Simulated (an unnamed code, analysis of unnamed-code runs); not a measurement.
# LiTaF6 (R-3): V_Li, q = 0, part 2 of 2

One charge state (0) of a vacancy in LiTaF6 (R-3), run in a cell of 64 host atoms with 1 Li taken out.

unnamed code; plane-wave PAW DFT, PBEsol; relaxation and single points of a defect supercell.

So far: Set-up; Relaxing the atoms, PBEsol.

### 3. Levels and charges at this geometry

Level of this step: plane-wave PAW DFT, PBEsol; single point of a neutral defect supercell on the structure relaxed with PBEsol (unnamed code).

This run also reports how far each state near the gap is spread, and the spin density at the nuclei.

q0_M1.point/input.yaml reads:

```yaml
crystal:
  checkpoint: "../q0_M1.relax_smeared.run"
  host: checkpoint
basis:
  ecutwfc: 420
  xc_grid: 2
hamiltonian:
  xc: pbesol
kpoints:
  mp_grid: { grid: [1, 1, 1] }
magnetization:
  spin_polarized: true
  initial_magnetization: 1
  spin_locking: { lock_magnetization: hard }
scf:
  occupations: { method: fermi_dirac, width: 0.01 }
  max_iter: 80
output:
  forces: true
  eigenvalues: true
  charged_corrections:
    epsilon: 2.05
    static_epsilon: 6.02
    defect_position: [0.25, 0.75, 0.75]
  eigenstates: { localisation: true }
  populations: true
  efg: {}
  band_densities: [{ bands: [v1, v1] }, { bands: [c1, c1] }]
  write_density: true
  write_potential: true
  volumetric_format: npy
  elf: true
checkpoint:
  read: "../q0_M1.relax_smeared.run"
  write: "../q0_M1.point.run"
  compress: false
  write_wavefunctions: false
  write_every: 100000
```

The run is started by

```bash
$ dft run input.yaml --threads 4 --pin off --max-ram 7536MiB --backend cpu --events-out ev --progress --plain --runs-dir out
```

Numbers of over 12 decimals in the logs are rounded to 6 here.

The program printed:

```text
[...]
crystal.checkpoint: the structure is that of <dir>, a `relax` run, at its step 5: its result, under pbesol at a charge of 0 e; 63 atoms read, 0 with a starting moment; crystal.structure_sha256 for this input is
Ta: output.efg is read without spin–orbit coupling, which moves field gradients at and beside such atoms by some per cent and up to a factor of two; PAW files take it under magnetization.noncollinear and magnetization.spin_orbit
[...]
Crystal: 63 atoms, lattice volume = 974.976 Å³
Basis set: ecut = 420 eV, 19063 PW (Γ), exchange–correlation on 150×150×150 points (8 copies of the dense FFT grid, shifted against one another)
Bands: 294, of which v1, the nominal top of the filled ones, is band 231 counted from 1 (230 counted from 0)
Symmetry: 1 space group operations
[...]
k-points: 1
[...]
Stability of the state it starts from, as read at its close in the collinear treatment: not read negative (Ritz values of 1 − χ₀K, real part plus size of imaginary part, from 1.0 to 1.1, by its mixing steps under no symmetry); [...]
Starting moments: Σ|m| = 1 μB on 63 of 63 sites; this step starts from the density that it was given
[...]
SCF iter   1: F=—  HF=-118360.067212 eV  |F-HF|=—  |Δ(HF+E_count)|=         —  Δρ=1.88e-6 (↑3.58e-7 ↓1.88e-6)  dr2=3.86e-8  dr2_m=6.98e-9  M=1.000 μB ∫|m|=1.145 μB  β_m=0.30  ethr=2.65e-11  ⟨swp⟩=3.0  Hψ=1474  notcnv=0
[...]
SCF iter   3: F=-118360.067212 eV  HF=-118360.067212 eV  |F-HF|=2.33e-10  |Δ(HF+E_count)|=   1.07e-8  Δρ=3.18e-7 (↑1.53e-7 ↓3.18e-7)  dr2=1.48e-9  dr2_m=1.84e-10  M=1.000 μB ∫|m|=1.145 μB  ethr=8.37e-12  ⟨swp⟩=6.0  Hψ=2735  notcnv=0
SCF 1 converged in 3 iterations: F = -118360.067212 eV  dr2 = 1.48e-9
[...]
SCF converged after 3 iterations
[...]
Magnetization: 1.0000 μB (231.0000 up, 230.0000 down)
Absolute magnetization: 1.1459 μB (∫|ρ↑−ρ↓|, with the PAW one-centre terms)
[...]
Per-site moments (μB) at R_I (Å): [(-0.000115998, 0.834626), (-0.00308731, 0.770156), (0.019568, 0.788223), [... 60 left out ...]
Free energy (F): -118360.067212 eV
[...]
Internal energy: -118360.048117 eV  (E = F + TS)
E sigma→0 (E₀):  -118360.057665 eV
Entropy (-TS):   -0.019095 eV (-0.303 meV/atom)
Fermi energy:    -1.012951 (↑ 2.066817, ↓ -1.012951) eV
[...]
--- Forces (eV/Å), atoms counted from 1 ---
  atom   1  Li    -0.00001300     0.00027888    -0.00003734
  atom   2  Ta     0.00499098     0.00309992    -0.00451284
  [... 15 atoms left out ...]
  atom  18  Ta     0.00013085     0.00588225     0.00386569
  [... 7 atoms left out ...]
  atom  26  F      0.00251403    -0.00173104     0.00310781
  atom  27  F     -0.00277392    -0.00085583     0.00254279
  atom  28  F      0.00021406     0.00209591     0.00230550
  atom  29  F     -0.00255623     0.00160430    -0.00253034
  atom  30  F      0.00206548     0.00156597    -0.00231022
  atom  31  F     -0.00045688    -0.00168154    -0.00190435
  [... 17 atoms left out ...]
  atom  49  Ta    -0.00473137     0.00382535    -0.00466296
  [... 7 atoms left out ...]
  atom  57  Ta    -0.00558367    -0.00263227     0.00487966
  [... 6 atoms left out ...]
  max |Σ_I F_I| component: 4.26e-6 eV/Å
--- PAW observables at the nuclei: V_zz in 10²¹ V/m², potentials from the cell's mean, atoms counted from 1 ---
  [... 2 lines on atoms farther from the defect left out ...]
  atom   2  Ta V_zz =    -7.451270   η = 0.0129   by run symmetry: allowed
            electrostatic potential = -14478.007064 V   contact ρ = 8144227.333027 e/Å³   contact ρ_s (e/Å³): all electrons -0.169259, valence -0.172347
  [... 30 lines on atoms farther from the defect left out ...]
  atom  18  Ta V_zz =    -7.465648   η = 0.0086   by run symmetry: allowed
[...]
atom  26  F  V_zz =    +1.002233   η = 0.0513   by run symmetry: allowed
[...]
atom  27  F  V_zz =    +1.005813   η = 0.0789   by run symmetry: allowed
[...]
atom  28  F  V_zz =    +1.011298   η = 0.1013   by run symmetry: allowed
[...]
atom  29  F  V_zz =    +1.004050   η = 0.0512   by run symmetry: allowed
[...]
atom  30  F  V_zz =    +1.008160   η = 0.0773   by run symmetry: allowed
[...]
atom  31  F  V_zz =    +1.009328   η = 0.1003   by run symmetry: allowed
[...]
atom  49  Ta V_zz =    -7.439980   η = 0.0088   by run symmetry: allowed
[...]
atom  57  Ta V_zz =    -7.444380   η = 0.0107   by run symmetry: allowed
[...]
--- Band table (eV) ---
[...]
--- Löwdin populations: 63 sites ---
  site symbol       q [e]    m [muB]
     0     Li      2.2402    -0.0003
     1     Ta     10.9223    -0.0109
  [... 15 atoms left out ...]
    17     Ta     10.9223    -0.0109
  [... 7 atoms left out ...]
    25      F      7.3387     0.0543
    26      F      7.3388     0.0541
    27      F      7.3389     0.0539
    28      F      7.3387     0.0543
    29      F      7.3388     0.0541
    30      F      7.3389     0.0539
  [... 17 atoms left out ...]
    48     Ta     10.9223    -0.0109
  [... 7 atoms left out ...]
    56     Ta     10.9223    -0.0109
  [... 6 atoms left out ...]
  spilling = 0.003766 (of n_electrons = 461.000000)
--- Band densities, each state counted as filled ---
  window                                       electrons  max residual (eV)  cut levels
  bands: [v1, v1]                    1.000000 + 1.000000             4.5e-9           2
  bands: [c1, c1]                    1.000000 + 1.000000             1.2e-6           2
```

The job ended after 23 s (4 threads of Arm Neoverse V1, shared host; peak memory 1.9 GiB).

States next to the filling edge at the first k-point, on the run's own zero (eigenstates.tsv). The participation number counts the atoms that a state is spread over, of 63; bands count from 0.

```tsv
spin	band	energy (eV)	occupation	participation	largest share on	share
down	225	-1.125	1.00	17.5	F21	0.06
down	226	-1.125	1.00	19.9	F11	0.06
down	227	-1.124	1.00	19.0	F50	0.07
down	228	-1.020	0.68	28.7	F28	0.06
down	229	-1.020	0.66	20.4	F26	0.07
down	230	-1.020	0.66	25.3	F28	0.07
down	231	5.238	0.00	9.7	Ta10	0.17
down	232	5.239	0.00	9.8	Ta2	0.17
down	233	5.239	0.00	9.7	Ta41	0.17
down	234	5.265	0.00	14.7	Ta49	0.10
down	235	5.333	0.00	7.7	Ta25	0.24
up	225	-1.135	1.00	17.1	F21	0.07
up	226	-1.134	1.00	19.1	F11	0.07
up	227	-1.134	1.00	18.6	F50	0.07
up	228	-1.107	1.00	16.3	F26	0.07
up	229	-1.106	1.00	16.3	F28	0.07
up	230	-1.106	1.00	16.3	F28	0.07
up	231	5.239	0.00	9.8	Ta10	0.17
up	232	5.239	0.00	9.9	Ta2	0.17
up	233	5.240	0.00	9.7	Ta41	0.17
up	234	5.266	0.00	14.6	Ta49	0.11
up	235	5.330	0.00	8.3	Ta25	0.23
```

Löwdin populations of the atoms near the centre, and their excess over far atoms of the same element, which can also hold differences between inequivalent host sites (the log counts sites from 0):

```tsv
atom	distance from the centre (Å)	electrons	excess
F26	2.06	7.339	-0.097
F31	2.06	7.339	-0.097
F27	2.06	7.339	-0.097
F29	2.07	7.339	-0.097
F30	2.07	7.339	-0.097
F28	2.07	7.339	-0.097
Ta49	3.93	10.922	0.001
Ta18	3.93	10.922	0.001
```

The largest moments in the atoms' spheres: F26 0.05, F29 0.05, F27 0.05, F30 0.05, F28 0.05, F31 0.05 μB.

Isotropic hyperfine couplings from the contact spin densities (Fermi contact term with core polarisation, no dipolar part), the largest:

```tsv
atom	isotope	distance from the centre (Å)	contact spin density (e/Å³)	A (MHz)
Ta10	181Ta	3.93	-0.170	-13.6
Ta49	181Ta	3.93	-0.170	-13.6
Ta57	181Ta	3.93	-0.169	-13.6
Ta2	181Ta	3.93	-0.169	-13.6
Ta18	181Ta	3.93	-0.169	-13.5
Ta41	181Ta	3.94	-0.169	-13.5
F34	19F	5.86	0.00612	3.8
F37	19F	5.86	0.00612	3.8
F35	19F	5.86	0.00610	3.8
F36	19F	5.86	0.00609	3.8
```

Spin density in the ac plane at fractional y = 0.750, through the centre, with atoms of Li within 0.45 Å of it.

Ten even steps from '0' (-2.60 × 1e-4 e/Å³) to '9' (3.81 × 1e-4 e/Å³), each cell a mean:
```
3334653233333333334444333333333
4333564223432333333343333333334
7742143224655234444333333434234
6985223223775334564433333465433
4564233333354333455333333344333
3322233333322223333223333322333
3323333333323333333333333333343
3335653333334775334554333333565
4335584223304697433554333334455
4333644224542356433424333342334
3333333224664233333333333334333
3333333333454333333333333444433
3334443333333333333444333444444
4333454333433333433354333444444
4332433224554334553433333343444
4444233323553334565323333334344
3333333333333333333333333333344
4333333333333333333333333333333
3333333333333334433333333333333
3333443333334343444333333333444
4343454223332444443343333313365
4333444324443334444334333444345
3333333334543334444444333454333
3334433333444333444444333344333
```
Columns run along a (11.1 Å), rows up along c (11.1 Å). Atoms in or near the plane, at fractional coordinates: Li at (0.25, 0.25), Li at (0.75, 0.25), Li at (0.75, 0.75).

ELF in the ac plane at fractional y = 0.750, through the centre, with atoms of Li within 0.45 Å of it. It is the smooth field of the valence electrons, not physical close to the nuclei.

Values in units of 1e-1, 13 rows by 16 columns, each cell a mean:
```
0.2 0.3 1.3 0.3 0.1 0.2 0.2 0.1 0.2 0.4 1.6 0.4 0.1 0.2 0.2 0.1
2.1 1.2 0.3 0.3 0.3 1.6 0.6 0.3 1.7 1.1 0.5 0.4 0.4 1.6 0.5 0.4
0.7 1.4 0.3 0.0 0.1 0.8 0.5 0.1 0.6 1.3 0.3 4.0 2.8 0.9 0.5 0.1
0.0 0.2 0.4 0.1 0.0 0.1 0.6 0.4 0.1 0.2 0.5 3.1 7.4 0.7 0.6 0.4
0.5 0.4 1.8 0.6 0.1 0.2 1.1 2.5 0.7 0.4 1.8 0.8 0.2 0.3 1.1 2.1
0.3 0.1 0.3 0.2 0.2 1.2 0.4 0.4 0.4 0.1 0.3 0.3 0.3 1.6 0.6 0.4
0.0 0.4 0.9 0.2 0.0 0.4 0.5 0.1 0.0 0.3 0.9 0.1 0.1 0.5 0.6 0.1
0.8 0.3 1.2 0.6 0.2 0.7 0.2 0.2 0.9 0.3 1.0 0.6 0.3 0.8 0.2 0.2
1.6 1.9 0.3 0.8 0.5 1.8 0.9 0.2 1.6 2.0 0.3 0.8 0.5 2.0 1.0 0.2
0.1 0.3 0.2 6.0 7.1 0.5 0.3 0.1 0.1 0.3 0.2 6.0 7.1 0.5 0.3 0.1
0.2 0.5 1.5 0.8 3.0 0.4 1.3 1.4 0.2 0.5 1.6 0.8 3.0 0.4 1.4 1.5
0.6 0.2 1.1 0.6 0.3 1.0 0.4 1.3 0.6 0.2 1.2 0.6 0.3 0.9 0.4 1.4
0.1 0.2 0.3 0.1 0.1 1.2 0.8 0.1 0.1 0.2 0.3 0.1 0.1 1.1 0.7 0.1
```
Columns run along a (11.1 Å), rows up along c (11.1 Å). Atoms in or near the plane, at fractional coordinates: Li at (0.25, 0.25), Li at (0.75, 0.25), Li at (0.75, 0.75).

Electrostatic potential energy in the ac plane at fractional y = 0.750, through the centre, with atoms of Li within 0.45 Å of it. With pseudopotentials it is smooth inside the atoms' cores, unlike the true potential.

Values in eV, 13 rows by 16 columns, each cell a mean:
```
  9   9   9   9   9   8   8   8   8   8   8   8   8   8   8   8
  9   9  10  10   9   9   8   8   8   8   6   6   7   8   8   8
  9   9  10  10  10  10   9   9   8   8   4  -8  -3   6   8   8
  9   9  10  10  10  10   9   9   9   8   6  -4 -11   0   7   8
  8   8   9  10  10  10  10   9   8   8   8   7   4   5   7   8
  8   8   8   9   9   9   9   9   8   8   8   8   8   8   8   8
  8   8   8   8   9   9   8   9   9   8   8   8   8   8   8   8
  8   8   8   8   8   8   8   8   8   8   8   8   8   8   8   8
  8   8   5   0   4   8   8   8   8   8   5   0   4   8   8   8
  8   8   4  -9 -10   3   8   8   8   8   4  -9 -10   3   8   8
  8   8   8   3  -5   1   7   8   8   8   8   3  -5   1   7   8
  8   8   8   8   7   7   8   8   8   8   8   8   7   7   8   8
  8   8   8   9   8   8   8   8   8   8   8   8   8   8   8   8
```
Columns run along a (11.1 Å; values clipped at the 3rd and 97th percentile), rows up along c (11.1 Å). Atoms in or near the plane, at fractional coordinates: Li at (0.25, 0.25), Li at (0.75, 0.25), Li at (0.75, 0.75).

### 4. A twin run

The same structure is run with another model, to see what that does to the forces and levels; the change is named below.

q0_M1.try0/input.yaml reads:

```yaml
crystal:
  lattice:
    - [5.56337654, 3.21201698, 9.09339948]
    - [-5.56337654, 3.21201698, 9.09339948]
    - [0.0, -6.42403385, 9.09339952]
  atoms:
    - { symbol: Li, position: [0.25007586, 0.25034404, 0.2497023] }
    - { symbol: Ta, position: [0.00050139, 0.0002136, -0.00082591] }
[... 7 atom lines left out ...]
    - { symbol: Ta, position: [0.00055739, 0.00015594, 0.49967272] }
[... 7 atom lines left out ...]
    - { symbol: Ta, position: [-2.531e-05, 0.50074167, -0.00042437] }
[... 7 atom lines left out ...]
    - { symbol: F, position: [0.37742146, 0.61830306, 0.88466039] }
    - { symbol: F, position: [0.1207189, 0.88599375, 0.8762546] }
    - { symbol: F, position: [0.38701096, 0.87602573, 0.61756772] }
    - { symbol: F, position: [0.12282885, 0.88226884, 0.6145763] }
    - { symbol: F, position: [0.37961722, 0.61422195, 0.62315977] }
    - { symbol: F, position: [0.11330126, 0.62451417, 0.8816924] }
[... 9 atom lines left out ...]
    - { symbol: Ta, position: [0.50028119, -0.00013952, 0.49969874] }
[... 7 atom lines left out ...]
    - { symbol: Ta, position: [0.4996674, 0.50050823, -0.00041241] }
[... 7 atom lines left out ...]
    - { symbol: Ta, position: [0.49985262, 0.50015562, 0.50009111] }
[... 5 atom lines left out ...]
    - { symbol: F, position: [0.62000749, 0.62294316, 0.87920213] }
  host:
    repeats: [2, 2, 2]
    atoms:
      - { symbol: Li, position: [0.5, 0.5, 0.5] }
      - { symbol: Ta, position: [0.0, 0.0, 0.0] }
      # ... 6 more atoms of the perfect host
basis:
  ecutwfc: 420
  xc_grid: 2
hamiltonian:
  xc: r2scan
kpoints:
  mp_grid: { grid: [1, 1, 1] }
magnetization:
  spin_polarized: true
  initial_magnetization: 1
  spin_locking: { lock_magnetization: hard }
scf:
  occupations: { method: fermi_dirac, width: 0.01 }
  max_iter: 80
output:
  forces: true
  eigenvalues: true
  charged_corrections:
    epsilon: 2.05
    static_epsilon: 6.02
    defect_position: [0.25, 0.75, 0.75]
```

The program printed:

```text
[...]
Warning: basis.ecutwfc = 420 eV is below the records' recommended 500 eV, and the density's cutoff is lower with it unless basis.ecutrho_ratio is high enough to keep the records' density cutoff: compare with a run at a higher cutoff
Warning: This run holds its total moment fixed (magnetization.spin_locking.lock_magnetization: hard) and mixes its density by anderson or broyden (scf.mixing.algorithm, typed or taken by auto). [...]
[...]
Crystal: 63 atoms, lattice volume = 974.976 Å³
Basis set: ecut = 420 eV, 19063 PW (Γ), exchange–correlation on 150×150×150 points (8 copies of the dense FFT grid, shifted against one another)
Bands: 294, of which v1, the nominal top of the filled ones, is band 231 counted from 1 (230 counted from 0)
Symmetry: 1 space group operations
[...]
k-points: 1
[...]
Starting moments: Σ|m| = 1 μB on 63 of 63 sites
[...]
SCF iter   1: F=—  HF=-119894.929023 eV  |F-HF|=—  |Δ(HF+E_count)|=         —  Δρ=3.36e-2 (↑3.24e-2 ↓3.36e-2)  dr2=6.32e1  dr2_τ=1.01e0  dr2_m=4.07e-2  M=1.000 μB ∫|m|=1.046 μB  β_m=1.00  ethr=3.10e-3  ⟨swp⟩=6.0  Hψ=2172  notcnv=0  defer=8
[...]
SCF iter  18: F=-119933.835288 eV  HF=-119933.835288 eV  |F-HF|=1.17e-8  |Δ(HF+E_count)|=   2.95e-8  Δρ=1.10e-6 (↑5.08e-7 ↓1.10e-6)  dr2=3.02e-8  dr2_τ=3.70e-10  dr2_m=1.64e-9  M=1.000 μB ∫|m|=1.207 μB  ethr=3.38e-12  ⟨swp⟩=8.0  Hψ=2263  notcnv=0
SCF 1 converged in 18 iterations: F = -119933.835288 eV  dr2 = 3.02e-8
[...]
this state was not tested for a lower state beside it, because the mixer in use, unlike msr1, does not test its closes by its own steps (another_mixer; see scf.mixing.algorithm and scf.lower_state_search)
SCF converged after 18 iterations
Magnetization: 1.0000 μB (231.0000 up, 230.0000 down)
Absolute magnetization: 1.2074 μB (∫|ρ↑−ρ↓|, with the PAW one-centre terms)
[...]
Per-site moments (μB) at R_I (Å): [(-0.000133271, 0.834626), (-0.00396421, 0.770156), (0.020175, 0.788223), [... 60 left out ...]
Free energy (F): -119933.835288 eV
[...]
Internal energy: -119933.816220 eV  (E = F + TS)
E sigma→0 (E₀):  -119933.825754 eV
Entropy (-TS):   -0.019067 eV (-0.303 meV/atom)
Fermi energy:    -1.539326 (↑ 1.806492, ↓ -1.539326) eV
[...]
--- Forces (eV/Å), atoms counted from 1 ---
  atom   1  Li     0.00002928     0.00008533    -0.00013344
  atom   2  Ta     0.00981785     0.00571446    -0.00849983
  [... 15 atoms left out ...]
  atom  18  Ta     0.00054603     0.01168229     0.00784342
  [... 7 atoms left out ...]
  atom  26  F      0.01216359    -0.00862951     0.01109270
  atom  27  F     -0.01340370    -0.00554175     0.01127069
  atom  28  F      0.00185781     0.01375139     0.01054726
  atom  29  F     -0.01220823     0.00849219    -0.01051093
  atom  30  F      0.01259257     0.00622662    -0.01104973
  atom  31  F     -0.00217865    -0.01370318    -0.01029889
  [... 17 atoms left out ...]
  atom  49  Ta    -0.00915369     0.00709814    -0.00825244
  [... 7 atoms left out ...]
  atom  57  Ta    -0.01079098    -0.00487077     0.00909982
  [... 6 atoms left out ...]
  max |Σ_I F_I| component: 5.52e-3 eV/Å
--- Band table (eV) ---
[...]
```

Run time: 59 s. Hardware: 4 threads; peak memory 2.2 GiB; 3.8 min of CPU time.

The change under test: hamiltonian.xc = "r2scan" (was "pbesol"). Keys that steer the run, such as step limits, occupations and the start, can differ too, as the input shows.

With another functional, other potentials or another cell content the total energies don't compare. The largest force component is 0.014 eV/Å, against 0.007 at the end of the first run.

From the caveats of place-levels on the PBEsol run of this state at the zone centre alone, each cut to its opening words:

- charge 0 (1 μB): its only k-point is the zone centre, where a defect's energies can be off by tenths of an eV or more
- charge 0 (1 μB): its alignment with the host at atomic sites is doubtful: the mean over the far sites moves by +0.0606 eV from their farther parts to their nearer, more than [...]
- charge 0 (1 μB): flagged: stability check not made

### 5. Outcome

| Quantity | Value |
| --- | --- |
| charge | 0 |
| total moment | 1.00 μB, locked in the input |
| energy gained in the first finished relaxation of this state as set up | 1.05 eV, from the randomly displaced start |
| largest displacement from the ideal sites | 0.05 Å |
| atoms nearest to the centre | F 2.06, F 2.06, F 2.06, F 2.07, F 2.07, F 2.07 Å |
| states at the filling edge | filled in part |
| largest moment in an atom's sphere | 0.05 μB on F26; 5 others come within a tenth of that |

What this shows: At charge 0 the cell relaxes by 1.05 eV from its start (a figure that depends in part on that start) in its first finished relaxation; after the last one (PBEsol) atoms stand up to 0.05 Å from the ideal sites. place-levels (PBEsol) holds charge 0 at 1 μB, and puts (0/−1) at 0.46 eV above the valence top, with a gap of 6.35 eV. The energy fell by 1.050 eV from the randomly displaced start; against the sites as typed, F28 ends farthest off, by 0.05 Å, once the mean shift is taken out. Under PBEsol at the zone centre alone, some levels at the filling edge are filled in part, under a smearing of 0.01 eV. What this leaves open: sampling at the zone centre alone can move energies of charged and open-shell states by tenths of an eV or more in cells of this size; PBEsol makes the gap too small and tends to spread out bound carriers; spin–orbit coupling, which can matter with heavy atoms, is left out.

[Logs are printed without paths, hosts, clocks, repeated set-up lines and the standing remarks that a program may print on its own settings, such as how far it seeks lower states.]

[Hosts, paths, dates, database ids (printed as entryN), source tags and the programs' standing remarks are cut or masked in the printed files.]

[A defect's name tells the site on which it was built; relaxed atoms can leave that site.]

[For some hosts the program warned that the k-mesh of the response run may be too coarse for force constants and the static dielectric constant; such warnings are not shown here.]
